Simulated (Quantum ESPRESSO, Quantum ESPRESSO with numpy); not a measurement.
## MgS (Niningerite): strain of the first free axis against imposed strain, fitted and tested on a withheld row

System: MgS (Niningerite), 1 Mg and 1 S in the cell. From the study “MgS (Niningerite) under uniaxial strain along [110]”.

Method: DFT LDA, scalar-relativistic, plane waves, GBRV ultrasoft pseudopotentials (Quantum ESPRESSO 7.5). Settings shared by all rows: cutoff 45 Ry, 6×6×6 k-mesh. Under compression the gap changes by -54 meV for each per cent of compression (line through 5 points, worst residual 1 meV). Under tension the gap changes by -110 meV for each per cent of tension (line through 5 points, worst residual 2 meV). The strain splits the valence top: the next level lies 37 meV below it at -1 % and 85 meV below it at +1 %. Without spin–orbit coupling, spacings that are not well above its splitting, and the hole masses, are not those of the real crystal. Semilocal functionals usually give gaps that are too small, and light masses that are too light along with them.

Strain along [110] imposed, the two axes across it free; first free axis [1-10], second [001].

Results; the value marked ? is withheld:

| imposed strain | strain of the first free axis |
| --- | --- |
| -0.02 | ? |
| -0.015 | 0.00375 |
| -0.01 | 0.00247 |
| -0.005 | 0.00123 |
| 0 | 0.00000 |
| 0.005 | -0.00113 |
| 0.01 | -0.00226 |
| 0.015 | -0.00335 |
| 0.02 | -0.00441 |

**Question.** Choose a law, fit it, and give the withheld strain of the first free axis (imposed strain = -0.02).

**Law.** Within linear elasticity a free axis answers in proportion to the imposed strain x; a constant takes up the residual stress of the start and a quadratic term the anharmonic part. In symbols, η = c0 + c1 x + c2 x².

**Fit.** Least squares on 8 rows gives c0 = 2.3333e-5, c1 = -0.236762 and c2 = 0.771429.

| imposed strain | computed | fit | computed − fit |
| --- | --- | --- | --- |
| -0.015 | 0.00375 | 0.003748 | 0.000002 |
| -0.01 | 0.00247 | 0.002468 | 0.000002 |
| -0.005 | 0.00123 | 0.001226 | 0.000004 |
| 0 | 0.00000 | 0.000023 | -0.000023 |
| 0.005 | -0.00113 | -0.001141 | 0.000011 |
| 0.01 | -0.00226 | -0.002267 | 0.000007 |
| 0.015 | -0.00335 | -0.003355 | 0.000005 |
| 0.02 | -0.00441 | -0.004403 | -0.000007 |

The ratio is c1 = -0.237.

**Prediction.** At imposed strain = -0.02 the law predicts 0.005067. The computed value is 0.00508, 0.000013 above the prediction (0.3 % of it). The row lies beyond the fitted rows, so this is an extrapolation. The miss is 1.3 times the rms residual of the fit, 0.000010.

Measured cost of this study's runs, whether or not they are used above (Quantum ESPRESSO's pw.x, LDA, MgS, 2 atoms, cutoff 45 Ry), all on 4 MPI ranks of Arm Neoverse N1, shared host:

| run | k-mesh | dense mesh | runs | wall time |
| --- | --- | --- | --- | --- |
| SCF | 6×6×6 | – | 20 | 3.5 to 7.7 s each |
| cell relaxation | 6×6×6 | – | 1 | 15 s |
| states at fixed density | 16×16×16 | 16×16×16 | 1 | 16 s |
| bands at fixed density | – | – | 18 | 6.5 to 19 s each |
| states at fixed density | 8×8×8 | 8×8×8 | 8 | 11 to 12 s each |

Each time is that of one step. Some steps read the files of earlier runs, which need not all be listed here.

[Hosts, paths, dates, database ids (printed as entryN), source tags and the programs' standing remarks are cut or masked in the printed files.]
